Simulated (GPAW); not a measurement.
# AlN: convergence and level of theory in optics

How far do the settings move the optical read-outs of AlN?

Program: GPAW 26.7.0. Level of theory: DFT, LDA, plane-wave PAW (GPAW data sets), scalar-relativistic, RPA, optical limit. Results are calculated unless marked as measured.

**1. The starting structure**

Symmetry: F-43m, No. 216, cubic system. The conventional cell has a = 4.368 Å, b = 4.368 Å, c = 4.368 Å, α = 90.00°, β = 90.00°, γ = 90.00°. Nearest to Al lie 4 N at 1.89 Å. N has 4 Al at 1.89 Å nearest. Farther neighbours and most contacts between anions are not listed.

**2. Ground state**

First the ground state: is it a metal or has it a gap?

This step: DFT, LDA, plane-wave PAW (GPAW data sets), scalar-relativistic, ground state (GPAW 26.7.0).

gs.py

```python
from ase import Atoms
from ase.dft.bandgap import bandgap
from gpaw import GPAW, PW, FermiDirac

atoms = Atoms(['Al', 'N'],
              cell=[[0.000000000000, 2.183993559600, 2.183993559600],
                    [2.183993559600, 0.000000000000, 2.183993559600],
                    [2.183993559600, 2.183993559600, 0.000000000000]],
              scaled_positions=[[0.000000000000, 0.000000000000, 0.000000000000],
                                [0.250000000000, 0.250000000000, 0.250000000000]],
              pbc=[True, True, True])
atoms.calc = GPAW(mode=PW(450), xc='LDA', kpts={'size': (9, 9, 9), 'gamma': True},
                  occupations=FermiDirac(0.05), maxiter=150, txt='gs.txt')
print('energy (eV)', atoms.get_potential_energy())
print('Fermi level (eV)', atoms.calc.get_fermi_level())
print('valence electrons', atoms.calc.get_number_of_electrons())
print('gap (eV)', bandgap(atoms.calc, output=None)[0])
print('direct gap (eV)', bandgap(atoms.calc, direct=True, output=None)[0])
atoms.calc.write('gs.gpw')
```

The run is started by

```console
> OMP_NUM_THREADS=1 python gs.py
```

Numbers of over 12 decimals in the logs are rounded to 6 here.

What it wrote:

```text
__  _  _
 | _ |_)|_||  |
 |__||  | ||/\| - 26.7.0

Versions:
  Python: 3.12.14
  ASE:    3.29.0
  Numpy:  2.5.5
  Scipy:  1.18.1
  Libxc:  7.0.0

Input parameters:
  mode=PW(ecut=450.000000),
  kpts=MonkhorstPack(size=(9, 9, 9), gamma=True),
  maxiter=150,
  occupations=Occupations(name='fermi-dirac', width=0.05, fixmagmom=False),
  xc=XC(name='LDA')

Diagonalizing LCAO Hamiltonian
Converting LCAO to pw mode

[...]
|          6 |        18.061 |     0.000 |
|          7 |        18.061 |     0.000 |

Gap: 3.354 eV
Transition (v -> c):
  (s=0, k=0, n=3, [0.00, 0.00, 0.00]) -> (s=0, k=30, n=4, [0.44, 0.44, 0.00])
Direct/indirect transitions are different
Direct gap: 4.082 eV
Transition at: (s=0, k=0, n=3, [0.00, 0.00, 0.00])

--- standard output ---
energy (eV) -15.234444
Fermi level (eV) 6.731299
valence electrons 8.0
gap (eV) 3.354212
direct gap (eV) 4.082440
[key lines of the parts left out:]
Converged in 8 steps
Free energy:     -15.234444
dipole moment: (-8.689259, -8.689259, -8.689259)  # |e|*Ang
```

Elapsed: 3.7 s, on 1 thread of Arm Neoverse V1, shared host; peak memory 0.12 GiB.

Read-outs, printed or worked out from the files:

- energy: -15.23 eV
- Fermi energy: 6.731 eV
- gap on the k-mesh: 3.354 eV
- direct gap on the mesh: 4.082 eV
- electrons: 8

There is a gap, 3.35 eV on this mesh (points off the mesh can give less), so no carriers' term is needed.

**3. Bands for the response**

At the fixed density, many empty bands are solved on the mesh of the response, since the spectrum sums over them.

This step: DFT, LDA, plane-wave PAW (GPAW data sets), scalar-relativistic, bands at fixed density (GPAW 26.7.0).

nscf.py

```python
from ase.dft.bandgap import bandgap
from gpaw import GPAW, FermiDirac

calc = GPAW('gs.gpw').fixed_density(kpts={'size': (16, 16, 16), 'gamma': True}, nbands=23, convergence={'bands': 17},
                                    occupations=FermiDirac(0.001), txt='nscf.txt')
print('gap (eV)', bandgap(calc, output=None)[0])
print('direct gap (eV)', bandgap(calc, direct=True, output=None)[0])
print('top band over the Fermi level (eV)', min(calc.get_eigenvalues(kpt=k)[16] for k in range(len(calc.get_ibz_k_points()))) - calc.get_fermi_level())
calc.write('full.gpw', mode='all')
```

The run is started by

```console
> OMP_NUM_THREADS=1 python nscf.py
```

What it wrote:

```text
Diagonalizing LCAO Hamiltonian
Converting LCAO to pw mode
convergence criteria:
- Maximum integral of absolute [eigenst]ate change: 4e-08 eV^2 / valence electron
maximum number of iterations: 150

SCF iterations
|iter     |      energy | eigst |  dens |
|iter:   1||             | +2.99 |       |
|iter:   2||             | +1.25 |       |
|iter:   3||             | -1.29 |       |
|iter:   4||             | -3.07 |       |
|iter:   5||             | -5.20 |       |
|iter:   6||             | -6.83 |       |
|iter:   7||             | -7.84c|       |
SCF steps: 7
  __  _  _
 | _ |_)|_||  |
 |__||  | ||/\| - 26.7.0

Versions:
  Python: 3.12.14
  ASE:    3.29.0
  Numpy:  2.5.5
  Scipy:  1.18.1
  Libxc:  7.0.0

Input parameters:
  mode=PW(ecut=450.000000),
  convergence={'bands': 17},
  gpts=array([16, 16, 16]),
  kpts=MonkhorstPack(size=(16, 16, 16), gamma=True),
  maxiter=150,
  nbands=23,
  occupations=Occupations(name='fermi-dirac', width=0.001, fixmagmom=False),
  parallel={},
  xc=XC(name='LDA')

--- standard output ---
gap (eV) 3.168948
direct gap (eV) 4.082440
top band over the Fermi level (eV) 29.270632
```

The job ended after 20 s (1 thread; peak memory 0.16 GiB).

Numbers from this step:

| Quantity | Value |
| --- | --- |
| gap on the k-mesh | 3.169 eV |

**4. Dielectric function, RPA**

Transitions between filled and empty bands, summed over the zone, give the optical response, so mesh, band count and broadening shape it.

The induced potential is part of this response.

This step: DFT, LDA, plane-wave PAW (GPAW data sets), scalar-relativistic, RPA, optical limit (GPAW 26.7.0).

df.py

```python
from gpaw.response.df import DielectricFunction

df = DielectricFunction('full.gpw', frequencies={'type': 'nonlinear', 'domega0': 0.03, 'omega2': 8},
                        ecut=80,
                        eta=0.1,
                        nbands=17,
                        txt='df.txt')
for direction in ['x']:
    df.get_dielectric_function(xc='RPA', direction=direction, filename=f'df_{direction}.csv')
```

The run is started by

```console
> OMP_NUM_THREADS=1 python df.py
```

What it wrote:

```text
Using integrator: PointIntegrator
NonLinearFrequencyDescriptor(from 0.000 to 50.622 eV, 467 points)
Nonperiodic BCs:  [False False False]
Using integrator: PointIntegrator
NonLinearFrequencyDescriptor(from 0.000 to 50.622 eV, 467 points)
Nonperiodic BCs:  [False False False]

Calculating chi0 body with:
    Ground state adapter containing:
    Number of spins: 1
    Number of kpoints: 4096
    Number of irreducible kpoints: 145
    Number of completely occupied states: 4
    Number of partially occupied states: 4

    Linear response parametrization:
    q_c: [0.0, 0.0, 0.0]
[...]
Calculating chi0 optical extensions with:
    Ground state adapter containing:
    Number of spins: 1
    Number of kpoints: 4096
    Number of irreducible kpoints: 145
    Number of completely occupied states: 4
    Number of partially occupied states: 4

    Linear response parametrization:
    Number of frequency points: 467
    Planewave cutoff: 80.0
    Number of bands: 17
    Number of planewaves: 27
    Broadening (eta): 0.1
Integrating chi0 head and wings.

Symmetries of q_c:
    Direct symmetries (Uq -> q): 24
    Indirect symmetries (TUq -> q): 24
In total 48 allowed symmetries.

145 groups of equivalent kpoints. 96.4599609375% reduction.

Integral kind: spectral function wings
```

It took 4.3 s on 1 thread; peak memory 0.21 GiB.

Read-outs, printed or worked out from the files:

```
electronic dielectric constant ε∞, mean over x, y and z (by symmetry where fewer were run) : 4.487
main peak of Im epsilon, first axis                                                        : 7.599 eV
```

The Im ε, E ∥ x has structure finer than the step of the table below, so its rows give means over 0.5 eV, whole bins alone (the curve runs from 0 to 15.0 eV). Peaks (eV: height): 7.61: 8.12, 9.82: 4.77, 11.03: 4.95, 12.75: 5.01.

Values under the direct gap are tails of Lorentzian lines. The Im ε, E ∥ x by photon energy; means over each step:

photon energy (eV), Im ε, E ∥ x and a bar:
```
      0.5       0.01 
      1.0       0.01 
      1.5       0.02 
      2.0       0.03 
      2.5       0.04 
      3.0       0.05 
      3.5       0.09 
      4.0       0.24 #
      4.5       0.79 ###
      5.0       1.67 #######
      5.5       2.74 ###########
      6.0       3.93 ################
      6.5       4.80 ###################
      7.0       6.63 ###########################
      7.5       7.50 ##############################
      8.0       7.10 ############################
      8.5       3.84 ###############
      9.0       2.78 ###########
      9.5       4.13 #################
     10.0       4.30 #################
     10.5       4.21 #################
     11.0       4.59 ##################
     11.5       4.30 #################
     12.0       4.17 #################
     12.5       4.62 ###################
     13.0       4.40 ##################
     13.5       3.39 ##############
     14.0       3.05 ############
     14.5       2.84 ###########
```

**5. Long-range kernel, α = 0.1 with scissors of 1.5 eV**

A model kernel that shifts strength to the edge, as excitons do.

This step: DFT, LDA, plane-wave PAW (GPAW data sets), scalar-relativistic, linear-response TDDFT with the long-range kernel, α = 0.1, optical limit (GPAW 26.7.0).

df.py: that of step 4 with these lines changed.

```diff
@@ -6,4 +6,5 @@
                         nbands=17,
+                        eshift=1.5,
                         txt='df.txt')
 for direction in ['x']:
-    df.get_dielectric_function(xc='RPA', direction=direction, filename=f'df_{direction}.csv')
+    df.get_dielectric_function(xc='LR0.1', direction=direction, filename=f'df_{direction}.csv')
```

The run is started by

```console
> OMP_NUM_THREADS=1 python df.py
```

What it wrote:

```text
Using integrator: PointIntegrator
NonLinearFrequencyDescriptor(from 0.000 to 50.622 eV, 467 points)
Nonperiodic BCs:  [False False False]
Using integrator: PointIntegrator
NonLinearFrequencyDescriptor(from 0.000 to 50.622 eV, 467 points)
Nonperiodic BCs:  [False False False]

Calculating chi0 body with:
    Ground state adapter containing:
    Number of spins: 1
    Number of kpoints: 4096
    Number of irreducible kpoints: 145
    Number of completely occupied states: 4
    Number of partially occupied states: 4

    Linear response parametrization:
    q_c: [0.0, 0.0, 0.0]
[...]
Calculating chi0 optical extensions with:
    Ground state adapter containing:
    Number of spins: 1
    Number of kpoints: 4096
    Number of irreducible kpoints: 145
    Number of completely occupied states: 4
    Number of partially occupied states: 4

    Linear response parametrization:
    Number of frequency points: 467
    Planewave cutoff: 80.0
    Number of bands: 17
    Number of planewaves: 27
    Broadening (eta): 0.1
Integrating chi0 head and wings.

Symmetries of q_c:
    Direct symmetries (Uq -> q): 24
    Indirect symmetries (TUq -> q): 24
In total 48 allowed symmetries.

145 groups of equivalent kpoints. 96.4599609375% reduction.

Integral kind: spectral function wings
```

Run time: 4.2 s. Hardware: 1 thread; peak memory 0.21 GiB.

Numbers from this step:

| Quantity | Value |
| --- | --- |
| electronic dielectric constant ε∞, mean over x, y and z (by symmetry where fewer were run) | 4.060 |
| main peak of Im epsilon, first axis | 9.076 eV |

The Im ε has structure finer than the step of the table below, so its rows give means over 0.5 eV, whole bins alone (the curve runs from 0 to 15.0 eV). Peaks (eV: height): base run 7.61: 8.12, 9.82: 4.77, 11.03: 4.95, 12.75: 5.01; long-range kernel, α = 0.1 with scissors of 1.5 eV 8.33: 7.67, 9.09: 8.40, 12.50: 4.93, 14.22: 4.93.

The runs together. The Im ε by photon energy; means over each step:

```csv
photon energy (eV),base run,"long-range kernel, α = 0.1 with scissors of 1.5 eV"
0.5,0.00548,0.00324
1.0,0.0113,0.00662
1.5,0.0181,0.0103
2.0,0.0263,0.0145
2.5,0.0375,0.0194
3.0,0.0543,0.0255
3.5,0.0866,0.0335
4.0,0.238,0.0447
4.5,0.787,0.0623
5.0,1.67,0.0970
5.5,2.74,0.262
6.0,3.93,0.865
6.5,4.80,1.84
7.0,6.63,3.05
7.5,7.50,4.33
8.0,7.10,5.30
8.5,3.84,7.11
9.0,2.78,7.84
9.5,4.13,7.08
10.0,4.30,3.78
10.5,4.21,2.84
11.0,4.59,4.25
11.5,4.30,4.37
12.0,4.17,4.25
12.5,4.62,4.62
13.0,4.40,4.29
13.5,3.39,4.18
14.0,3.05,4.59
14.5,2.84,4.28
```

ε∞ goes from 4.49 to 4.06 and the main peak goes from 7.60 to 9.08 eV, at about the same cost with the bands' step included (this step alone took 4.2 s, against 4.3 s). Kernel and scissors change together here, so their effects are mixed.

**6. Another setting tried**

In this try the input is made faulty on purpose, to show what that does.

This step: DFT, LDA, plane-wave PAW (GPAW data sets), scalar-relativistic, RPA, optical limit (GPAW 26.7.0).

df.py

```python
from gpaw.response.df import DielectricFunction

df = DielectricFunction('full.gpw', frequencies={'type': 'nonlinear', 'domega0': 0.03, 'omega2': 8},
                        ecut=80,
                        eta=0.1,
                        nbands=17,
                        txt='df.txt')
for direction in ['w']:
    df.get_dielectric_function(xc='RPA', direction=direction, filename=f'df_{direction}.csv')
```

The run is started by

```console
> OMP_NUM_THREADS=1 python df.py
```

What it wrote:

```text
Using integrator: PointIntegrator
NonLinearFrequencyDescriptor(from 0.000 to 50.622 eV, 467 points)
Nonperiodic BCs:  [False False False]
Using integrator: PointIntegrator
NonLinearFrequencyDescriptor(from 0.000 to 50.622 eV, 467 points)
Nonperiodic BCs:  [False False False]

Calculating chi0 body with:
    Ground state adapter containing:
    Number of spins: 1
    Number of kpoints: 4096
    Number of irreducible kpoints: 145
    Number of completely occupied states: 4
    Number of partially occupied states: 4

    Linear response parametrization:
    q_c: [0.0, 0.0, 0.0]
    Number of frequency points: 467
    Planewave cutoff: 80.0
    Number of bands: 17
    Number of planewaves: 27
    Broadening (eta): 0.1

Integrating chi0 body.

Symmetries of q_c:
    Direct symmetries (Uq -> q): 24
    Indirect symmetries (TUq -> q): 24
In total 48 allowed symmetries.

145 groups of equivalent kpoints. 96.4599609375% reduction.

Integral kind: spectral function

Calculating chi0 optical extensions with:
    Ground state adapter containing:
    Number of spins: 1
    Number of kpoints: 4096
    Number of irreducible kpoints: 145
    Number of completely occupied states: 4
    Number of partially occupied states: 4

    Linear response parametrization:
    Number of frequency points: 467
    Planewave cutoff: 80.0
    Number of bands: 17
    Number of planewaves: 27
    Broadening (eta): 0.1
Integrating chi0 head and wings.

Symmetries of q_c:
    Direct symmetries (Uq -> q): 24
    Indirect symmetries (TUq -> q): 24
In total 48 allowed symmetries.

145 groups of equivalent kpoints. 96.4599609375% reduction.

Integral kind: spectral function wings

--- standard output ---
[traceback left out]
KeyError: 'w'
```

It took 4.4 s on 1 thread; peak memory 0.21 GiB.

The run ended with an error.

The fault put into the input: a direction that is no axis.

The cure is to go back to the base run's input.

**7. Tetrahedron sum**

Tetrahedron integration interpolates energies linearly between mesh points.

df.py: that of step 6 with these lines changed.

```diff
@@ -6,4 +6,5 @@
                         nbands=17,
+                        integrationmode='tetrahedron integration',
                         txt='df.txt')
-for direction in ['w']:
+for direction in ['x']:
     df.get_dielectric_function(xc='RPA', direction=direction, filename=f'df_{direction}.csv')
```

The run is started by

```console
> OMP_NUM_THREADS=1 python df.py
```

What it wrote:

```text
Using integrator: TetrahedronIntegrator
NonLinearFrequencyDescriptor(from 0.000 to 50.622 eV, 467 points)
Nonperiodic BCs:  [False False False]
Using integrator: TetrahedronIntegrator
NonLinearFrequencyDescriptor(from 0.000 to 50.622 eV, 467 points)
Nonperiodic BCs:  [False False False]

Calculating chi0 body with:
    Ground state adapter containing:
    Number of spins: 1
    Number of kpoints: 4096
    Number of irreducible kpoints: 145
    Number of completely occupied states: 4
    Number of partially occupied states: 4

    Linear response parametrization:
[...]
Calculating chi0 optical extensions with:
    Ground state adapter containing:
    Number of spins: 1
    Number of kpoints: 4096
    Number of irreducible kpoints: 145
    Number of completely occupied states: 4
    Number of partially occupied states: 4

    Linear response parametrization:
    Number of frequency points: 467
    Planewave cutoff: 80.0
    Number of bands: 17
    Number of planewaves: 27
    Broadening (eta): 0.1
Integrating chi0 head and wings.

Symmetries of q_c:
    Direct symmetries (Uq -> q): 24
    Indirect symmetries (TUq -> q): 24
In total 48 allowed symmetries.

145 groups of equivalent kpoints. 96.4599609375% reduction.
```

Run time: 6.7 s. Hardware: 1 thread; peak memory 0.22 GiB.

Numbers from this step:

```
electronic dielectric constant ε∞, mean over x, y and z (by symmetry where fewer were run) : 4.471
main peak of Im epsilon, first axis                                                        : 7.899 eV
```

The tetrahedron sum gives smoother curves; where it departs from the point sum, at least one of the two isn't converged on this mesh.

The Im ε has structure finer than the step of the table below, so its rows give means over 0.5 eV, whole bins alone (the curve runs from 0 to 15.0 eV). Peaks (eV: height): base run 7.61: 8.12, 9.82: 4.77, 11.03: 4.95, 12.75: 5.01; tetrahedron sum 7.91: 8.41, 11.10: 5.09, 12.67: 5.09.

The runs together. Im ε against photon energy; means over each step:

```
photon energy (eV)  base run  tetrahedron sum
               0.5   0.00548          0.00533
               1.0    0.0113           0.0110
               1.5    0.0181           0.0175
               2.0    0.0263           0.0254
               2.5    0.0375           0.0359
               3.0    0.0543           0.0512
               3.5    0.0866           0.0780
               4.0     0.238            0.169
               4.5     0.787            0.669
               5.0      1.67             1.33
               5.5      2.74             2.68
               6.0      3.93             3.79
               6.5      4.80             4.99
               7.0      6.63             6.63
               7.5      7.50             7.50
               8.0      7.10             7.72
               8.5      3.84             3.76
               9.0      2.78             2.68
               9.5      4.13             3.93
              10.0      4.30             4.26
              10.5      4.21             4.21
              11.0      4.59             4.83
              11.5      4.30             4.16
              12.0      4.17             4.14
              12.5      4.62             4.73
              13.0      4.40             4.42
              13.5      3.39             3.47
              14.0      3.05             3.01
              14.5      2.84             3.01
```

ε∞ goes from 4.49 to 4.47 and the main peak goes from 7.60 to 7.90 eV, at about the same cost with the bands' step included (this step alone took 6.7 s, against 4.3 s).

(Part 1 of 2 ends here.)

[Machine, clock and banner lines and Python warnings are left out of the logs.]

[Logs are printed without paths, hosts, clocks, repeated set-up lines and the standing remarks that a program may print on its own settings, such as how far it seeks lower states.]

[Hosts, paths, dates, database ids (printed as entryN), source tags and the programs' standing remarks are cut or masked in the printed files.]
